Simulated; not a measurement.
# Vibrations at H_i in BiBrO (P4/nmm)

Which modes are local to H_i in BiBrO (P4/nmm), and how do they shift with mass?

Main program and level: unnamed code; plane-wave PAW DFT, PBEsol; finite-displacement force constants among the atoms nearest to a defect, the others at rest.

## 1. The structure

The cell holds 49 atoms: 16 Bi, 16 Br, 16 O and 1 H. Cell: a = 11.045 Å, b = 11.045 Å, c = 8.339 Å, α = 90.0°, β = 90.0°, γ = 90.0°. It derives from BiBrO (space group P4/nmm). Nearest the centre at fractional (0.501, 0.375, 0.428): H49 at 0.58 Å, Br8 at 1.40 Å, Br29 at 2.12 Å, Bi27 at 2.78 Å, Br43 at 3.20 Å, Br31 at 3.21 Å, Br18 at 3.66 Å, Br6 at 3.68 Å. The cell carries charge +1.

The cell's shortest repeat is 8.3 Å.

## 2. Vibrational modes, charge +1

Displacing only the atoms next to the defect is far cheaper than the whole cell and serves for modes that stay there; each atom costs up to six self-consistent solves.

The 5 atoms nearest to the defect's light atom are displaced in turn, the others stay at rest.

phon.qp1/input.yaml

```yaml
crystal:
  lattice:
    - [7.81015042, 7.81015042, 0.0]
    - [-7.81015042, 7.81015042, 0.0]
    - [0.0, 0.0, 8.33899773]
  atoms:
    - { symbol: Bi, position: [0.12595570535, 0.12293705305, 0.848428817] }
    - { symbol: Bi, position: [0.3707796549, 0.37430515433, 0.85523755397] }
    - { symbol: Bi, position: [0.11878099993, 0.37431155917, 0.14892387309] }
    - { symbol: Bi, position: [0.37534433814, 0.12025315675, 0.14722211217] }
    - { symbol: Br, position: [0.12334879873, 0.37431131016, 0.6622242614] }
    - { symbol: Br, position: [0.37309686624, 0.12239101772, 0.6604528671] }
    - { symbol: Br, position: [0.12417934319, 0.12446342667, 0.33631312893] }
    - { symbol: Br, position: [0.3823031438, 0.37430307884, 0.3668672932] }
    - { symbol: O, position: [-0.00015920873, -0.00067061813, -0.00179973774] }
    - { symbol: O, position: [0.25007154232, 0.24994198204, 0.00281197333] }
    - { symbol: O, position: [-0.00016037157, 0.25088331857, -0.00180072711] }
    - { symbol: O, position: [0.25044810447, -0.00097153522, -0.00065820219] }
    - { symbol: Bi, position: [0.12595521785, 0.62568665507, 0.84841952663] }
    - { symbol: Bi, position: [0.37407886769, 0.87431276468, 0.84557080944] }
    - { symbol: Bi, position: [0.12368361975, 0.87431956837, 0.14983812864] }
    - { symbol: Bi, position: [0.37534386709, 0.62837435129, 0.14720910629] }
    - { symbol: Br, position: [0.12527174471, 0.87430022009, 0.65992633471] }
    - { symbol: Br, position: [0.37308541278, 0.62621824269, 0.66045302205] }
    - { symbol: Br, position: [0.12417558211, 0.62415102249, 0.3363188609] }
    - { symbol: Br, position: [0.37561850183, 0.87430167986, 0.33571951606] }
    - { symbol: O, position: [-0.00016628657, 0.49773146506, -0.00181808197] }
    - { symbol: O, position: [0.25045695103, 0.74959296085, -0.00065713356] }
    - { symbol: O, position: [-0.00016609468, 0.74928860482, -0.00181377436] }
    - { symbol: O, position: [0.25008070485, 0.49867345527, 0.00280444252] }
    - { symbol: Bi, position: [0.62434682854, 0.12023058177, 0.84917616865] }
    - { symbol: Bi, position: [0.88087434232, 0.37430409917, 0.84746756157] }
    - { symbol: Bi, position: [0.62884818866, 0.37431470512, 0.14109119336] }
    - { symbol: Bi, position: [0.87372102911, 0.12293447917, 0.14797711913] }
    - { symbol: Br, position: [0.61739224212, 0.37430661634, 0.62944875257] }
    - { symbol: Br, position: [0.87550367748, 0.12445744758, 0.66004307464] }
    - { symbol: Br, position: [0.62657453128, 0.12239593686, 0.33588742967] }
    - { symbol: Br, position: [0.87628850506, 0.37430425659, 0.33414665144] }
    - { symbol: O, position: [0.49985400273, -0.00115339482, -0.00179189154] }
    - { symbol: O, position: [0.74959091956, 0.24993947771, -0.00644188093] }
    - { symbol: O, position: [0.49982577955, 0.24989488785, -0.00184118778] }
    - { symbol: O, position: [0.74923590178, -0.00097373576, -0.0029509789] }
    - { symbol: Bi, position: [0.62434448659, 0.6283943527, 0.8491684392] }
    - { symbol: Bi, position: [0.87599830355, 0.87431515104, 0.84653702693] }
    - { symbol: Bi, position: [0.62561619906, 0.87431005044, 0.15084511676] }
    - { symbol: Bi, position: [0.87371833528, 0.62568880254, 0.14795052019] }
    - { symbol: Br, position: [0.62406758672, 0.87430809273, 0.6606450996] }
    - { symbol: Br, position: [0.87550195063, 0.62416876504, 0.66006146762] }
    - { symbol: Br, position: [0.6265803664, 0.62622640517, 0.3359011594] }
    - { symbol: Br, position: [0.87442037929, 0.87430882377, 0.33646425335] }
    - { symbol: O, position: [0.49982474705, 0.49873685375, -0.00185303244] }
    - { symbol: O, position: [0.74923559054, 0.74960370301, -0.00296232721] }
    - { symbol: O, position: [0.49984723448, 0.74977524237, -0.00179391872] }
    - { symbol: O, position: [0.74959277133, 0.49869402179, -0.00645035201] }
    - { symbol: H, position: [0.49983036897, 0.37434685375, 0.49827955184] }
  host:
    repeats: [2, 2, 1]
    atoms:
      - { symbol: Bi, position: [0.25, 0.25, 0.84960258] }
      - { symbol: Bi, position: [0.75, 0.75, 0.84960258] }
      # ... 10 more atoms of the perfect host
total_charge: 1
basis:
  ecutwfc: 340
  xc_grid: 2
hamiltonian:
  xc: pbesol
kpoints:
  mp_grid: { grid: [1, 1, 1] }
scf:
  occupations: { method: fermi_dirac, width: 0.01 }
  max_iter: 100
output: {}
checkpoint:
  read: "../qp1.relax_smeared.run"
  write: "../phon.qp1.run"
  compress: false
  write_wavefunctions: false
  write_every: 100000
phonons:
  supercell: [1, 1, 1]
  displaced_sites: [1, 7, 26, 28, 48]
```

Command:

```sh
$ dft run input.yaml --threads 4 --pin off --max-ram 7536MiB --backend cpu --events-out ev --progress --plain --runs-dir out
```

Numbers of over 12 decimals in the logs are rounded to 6 here.

Output:

```text
[... repeated set-up lines and file paths are left out, and long positions are rounded to six places ...]
Warning: basis.ecutwfc = 340 eV is below the records' recommended 420 eV, and the density's cutoff is lower with it unless basis.ecutrho_ratio is high enough to keep the records' density cutoff: compare with a run at a higher cutoff
Engine: dft, x86_64-unknown-linux-gnu
Pseudopotentials: kind: paw
Pseudopotential: Bi, paw, valence charge 15, recommended cutoff 420 eV (normal), Bi.paw
Pseudopotential: Br, paw, valence charge 7, recommended cutoff 420 eV (normal), Br.paw
Pseudopotential: O, paw, valence charge 6, recommended cutoff 420 eV (normal), O.paw
Pseudopotential: H, paw, valence charge 1, recommended cutoff 420 eV (normal), H.paw
Functional definition: PBEsol
  exchange = pbesol_x
  correlation = pbesol_c
Crystal: 49 atoms, lattice volume = 1017.332 Å³
Basis set: ecut = 340 eV, 14461 PW (Γ), exchange–correlation on 144×144×108 points (8 copies of the dense FFT grid, shifted against one another)
Bands: 273, of which v1, the nominal top of the filled ones, is band 224 counted from 1 (223 counted from 0)
Symmetry: 1 space group operations
k-points: 1
Non-local potential: Bi, projectors of the file, l = 0: 2, l = 1: 2, l = 2: 2, l = 3: 2
Non-local potential: Br, projectors of the file, l = 0: 2, l = 1: 2, l = 2: 2
Non-local potential: O, projectors of the file, l = 0: 2, l = 1: 2, l = 2: 1
Non-local potential: H, projectors of the file, l = 0: 2, l = 1: 1
PAW form: soft (Blöchl's): semilocal exchange-correlation on the pseudo side does not see the compensation charge
PAW frozen core: Bi, regenerated for the run's functional, and the local potential with it (the file was generated under x = pbe(κ = 0.804, μ = 0.219515), c = pbe(β = 0.066725))
PAW frozen core: Br, regenerated for the run's functional, and the local potential with it (the file was generated under x = pbe(κ = 0.804, μ = 0.219515), c = pbe(β = 0.066725))
PAW frozen core: O, regenerated for the run's functional, and the local potential with it (the file was generated under x = pbe(κ = 0.804, μ = 0.219515), c = pbe(β = 0.066725))
PAW one-centre angular grid: Bi, 590 points (default); XC on 64 Gauss nodes
PAW one-centre angular grid: Br, 110 points (default); XC on 64 Gauss nodes
PAW one-centre angular grid: O, 110 points (default); XC on 64 Gauss nodes
PAW one-centre angular grid: H, 110 points (default); XC on 64 Gauss nodes
Initial density: read from a saved state, or passed on in memory by an earlier SCF of this step, an earlier step, the calling program or the single point that the run made first
Initial wavefunctions: those read from a saved state, or passed on in memory by an earlier step or the calling program
Functional: x = pbesol(κ = 0.804, μ = 0.123457), c = pbesol(β = 0.046)
iter 1 solved again at ethr=8.62e-12 eV; its pass at ethr=3.10e-3 eV (dr2=3.86e-8 eV) is discarded
SCF iter   1: F=—  HF=-248664.403682 eV  |F-HF|=—  |Δ(HF+E_count)|=         —  Δρ=1.73e-6  dr2=3.84e-8  ethr=8.62e-12  ⟨swp⟩=2.0  Hψ=870  notcnv=0
preconditioner: auto → Resta (q_TF=auto, 2.380 Å⁻¹)  ε∞=3.3  [insulator: Δε(μ)=2.416 eV  Ē_g=16.427 eV  σ=0.010 eV  W_gap=1.00  n_scr=230 (ndim 8)  ℏωp=24.6 eV  f_vac=0.011  D(μ)=0.00/eV (n_scr^D=0)  ε∞_Penn≈3.3]
SCF iter   2: F=—  HF=-248664.403682 eV  |F-HF|=—  |Δ(HF+E_count)|=   2.56e-9  Δρ=1.05e-6  dr2=1.27e-8  ethr=8.58e-12  ⟨swp⟩=2.0  Hψ=310  notcnv=0
SCF iter   3: F=—  HF=-248664.403682 eV  |F-HF|=—  |Δ(HF+E_count)|=   2.62e-9  Δρ=6.16e-7  dr2=4.89e-9  ethr=2.84e-12  ⟨swp⟩=2.0  Hψ=310  notcnv=0
SCF iter   4: F=—  HF=-248664.403682 eV  |F-HF|=—  |Δ(HF+E_count)|=   1.31e-9  Δρ=1.33e-7  dr2=3.11e-10  ethr=1.09e-12  ⟨swp⟩=2.0  Hψ=422  notcnv=0
SCF iter   5: F=-248664.403682 eV  HF=-248664.403682 eV  |F-HF|=2.91e-11  |Δ(HF+E_count)|=  5.82e-11  Δρ=5.16e-8  dr2=2.83e-11  ethr=1.00e-12  ⟨swp⟩=5.0  Hψ=867  notcnv=0
[...]
SCF 7 converged in 6 iterations: F = -248664.403652 eV  dr2 = 5.17e-12
[...]
SCF 8 converged in 9 iterations: F = -248664.403661 eV  dr2 = 4.56e-12
[...]
SCF 9 converged in 6 iterations: F = -248664.403681 eV  dr2 = 5.22e-12
[...]
SCF 10 converged in 9 iterations: F = -248664.403662 eV  dr2 = 4.67e-12
[...]
SCF 11 converged in 6 iterations: F = -248664.403680 eV  dr2 = 4.36e-12
[...]
SCF 12 converged in 9 iterations: F = -248664.403663 eV  dr2 = 6.35e-13
[...]
SCF 13 converged in 6 iterations: F = -248664.403678 eV  dr2 = 3.86e-12
[...]
SCF 14 converged in 10 iterations: F = -248664.403678 eV  dr2 = 2.17e-12
[...]
SCF 27 converged in 7 iterations: F = -248664.403654 eV  dr2 = 7.64e-13
[...]
SCF 28 converged in 9 iterations: F = -248664.403654 eV  dr2 = 5.26e-12
[...]
SCF 29 converged in 7 iterations: F = -248664.403652 eV  dr2 = 7.51e-13
[...]
SCF 30 converged in 10 iterations: F = -248664.403652 eV  dr2 = 1.24e-12
[...]
SCF 31 converged in 7 iterations: F = -248664.403645 eV  dr2 = 1.00e-12
SCF converged after 5 iterations
Free energy (F): -248664.403682 eV
Harris-Foulkes:  -248664.403682 eV  (|F-HF|=2.91e-11)
Internal energy: -248664.403682 eV  (E = F + TS)
E sigma→0 (E₀):  -248664.403682 eV
Fermi energy:    8.217621 eV
--- Per-component energies (eV) ---
  E_band       = -1988.172406
  E_kinetic    = 9772.062009
  E_local      = -45967.899792  (includes V_loc(G=0)·N_el)
  E_nonlocal   = 10943.555454
  E_hartree    = 17054.967458
  E_xc         = -7776.501574
  E_vxc        = -5489.395856  (∫ρ·V_xc dr)
  E_paw        = -205828.275751  (= ΣΔE_a)
  E_vpaw       = -5356.469567  (= ΣTr[D̂ρ^β])
  E_aug_tail   = 0.040624  (compensation charges beyond the density's cutoff)
  E_ewald      = -26865.829078
  E_core_change = 3.476967  (= ΣΔE_core)
  E_smearing   = -0.000000  (= −TS)
  E_closure    = -0.000000  (closes the sum)
  E_deformation_potential = 14.006364  (in the stress; not in F)
  Σ components = -248664.403682   (vs F -248664.403682, Δ=0.00e0)
--- Forces (eV/Å), atoms counted from 1 ---
  atom   1  Bi    -0.00008749    -0.00080860    -0.00105409
  atom   2  Bi     0.00006197     0.00106805    -0.00129064
  [... 3 atoms left out ...]
  atom   6  Br     0.00036281    -0.00037233     0.00042712
  [... 1 atom left out ...]
  atom   8  Br    -0.00400498    -0.00355873    -0.00300725
  [... 9 atoms left out ...]
  atom  18  Br    -0.00029171     0.00071482     0.00028778
  [... 8 atoms left out ...]
  atom  27  Bi    -0.00050108     0.00025641     0.00154949
  [... 1 atom left out ...]
  atom  29  Br     0.00323420     0.00373387     0.00392406
  [... 1 atom left out ...]
  atom  31  Br     0.00012985    -0.00014311     0.00040753
  [... 11 atoms left out ...]
  atom  43  Br    -0.00019036     0.00008573     0.00006944
  [... 1 atom left out ...]
  atom  45  O     -0.00020410     0.00131832     0.00085082
  [... 3 atoms left out ...]
  atom  49  H      0.00057569    -0.00024086    -0.00144734
  max |Σ_I F_I| component: 2.96e-6 eV/Å
--- Band table (eV) ---
  k-point 0: bands = ["-15.0453", "-15.0222", "-15.0163", "-15.0057", [... 265 left out ...] "13.3577", "13.5894", "13.7615", "13.9938"]
--- Phonons: 30 displaced members + reference (amplitude 0.0025 Å, Σ member SCF iterations 237) ---
  symmetry images taken by strict's conditions (phonons.symmetry_images: auto; settled by no image being taken that strict refuses)
  force constants formed among 5 of 49 sites (Bi 1, Br 7, Bi 26, Br 28, H 48); the other 44 at rest. The modes move the named sites alone.
  the frequencies, the zero-point energy and the sums are of the block with the acoustic sum rule laid on its rows. Row sums over every site: 1.3e-4 eV/Å² at the most
  transpose residual: 4.5e-5 eV/Å²
  largest component of a force at the reference: 4.0e-3 eV/Å on a named site, 1.7e-3 eV/Å on a site at rest
  frequencies among the named sites at Γ of the cell (cm⁻¹): 58.52 74.92 75.60 76.81 77.51 87.72 94.86 117.46 120.65 122.04 128.55 207.97 564.71 658.96 973.66
  unstable modes among the named sites: 0
  frequencies as built, with no sum rule (cm⁻¹): 58.52 74.92 75.60 76.81 77.51 87.72 94.86 117.46 120.65 122.04 128.55 207.97 564.71 658.95 973.66
  zero-point energy: 0.213248 eV/cell   skipped modes (ω ≤ 0): 0
  not written: the harmonic force-constant file, the file of eigenvectors (these modes' are written with the force constants), the density of states and the dispersion, which are of every site
```

The job ended after 88 s (4 threads of Intel Xeon Platinum 8488C (Sapphire Rapids), shared host; peak memory 1.1 GiB; 5.4 min of CPU time).

The column dr2 measures how far the density is from self-consistency, as an energy; F and HF (Harris–Foulkes) agree once it is small.

Frequencies (cm⁻¹): 59, 75, 76, 77, 78, 88, 95, 117, 121, 122, 129, 208, 565, 659, 974.

The highest modes, neighbours within 0.3 cm⁻¹ together, with the atoms that hold the largest share of the mass-weighted motion:

```csv
mode (cm⁻¹),modes,mostly on,share
974,1,H49,0.99
659,1,H49,1.00
565,1,H49,0.99
208,1,2 Br atoms,1.00
129,1,2 Bi atoms,1.00
122,1,2 Bi atoms,1.00
121,1,2 Bi atoms,1.00
117,1,2 Bi atoms,0.99
95,1,2 Bi atoms,1.00
88,1,2 Bi atoms,0.97
78,1,2 Br atoms,1.00
77,1,2 Br atoms,1.00
```

Displacements in the mode at 974 cm⁻¹, the longest set to 1:

```csv
atom,x,y,z
H49,-0.54,-0.54,-0.65
```

The same force constants with one atom's mass changed (harmonic; one of equivalent atoms and modes; a selection: the three modes with most weight on each atom were tried, and rows pass where the shift fits the atom's share). 0.113 u is the muon, whose zero-point motion makes the harmonic value poor.

```csv
atom,mass (u),new mass (u),mode (cm⁻¹),with the new mass (cm⁻¹),old over new
H49,1.008,0.113,974,2896,0.336
H49,1.008,0.113,659,1962,0.336
H49,1.008,0.113,565,1678,0.336
H49,1.008,2.014,974,691,1.410
H49,1.008,2.014,659,467,1.412
H49,1.008,2.014,565,401,1.408
H49,1.008,3.016,974,566,1.721
H49,1.008,3.016,659,382,1.726
H49,1.008,3.016,565,329,1.717
```

## 3. Summary of results

```yaml
atoms_displaced: 5
highest_modes: 974, 659, 565, 208 cm⁻¹
highest_mode_lies_on: H49, share 0.99
```

In words: The highest mode among the displaced atoms lies at 974 cm⁻¹, with a share of 0.99 on H49. More than 3 % above the host's highest zone-centre mode (508 cm⁻¹, from a linear-response run of the host's unit cell, which may be at another functional or a lower cutoff, so it is good to some per cent) lie 974 cm⁻¹ (H49), 659 cm⁻¹ (H49), 565 cm⁻¹ (H49). A mode above the host's spectrum can't spread into the crystal, and holding atoms can only lower the highest mode, so that one is local unless the host has higher modes off the zone centre. In the relaxed cell the nearest neighbours of H49 are Br29 at 1.70 Å, Br8 at 1.70 Å and Bi2 at 3.30 Å. Deuterium moves the 974 cm⁻¹ mode to 691 cm⁻¹, a ratio of 1.410 against √2 = 1.414 for a hydrogen on a fixed wall. Limits: harmonic modes at zero temperature, the far atoms held, one cell of 49 atoms sampled at the zone centre, and PBEsol's own bond lengths, which move frequencies by a few per cent.

[Logs are printed without paths, hosts, clocks, repeated set-up lines and the standing remarks that a program may print on its own settings, such as how far it seeks lower states.]

[Hosts, paths, dates, database ids (printed as entryN), source tags and the programs' standing remarks are cut or masked in the printed files.]

[For some hosts the program warned that the k-mesh of the response run may be too coarse for force constants and the static dielectric constant; such warnings are not shown here.]
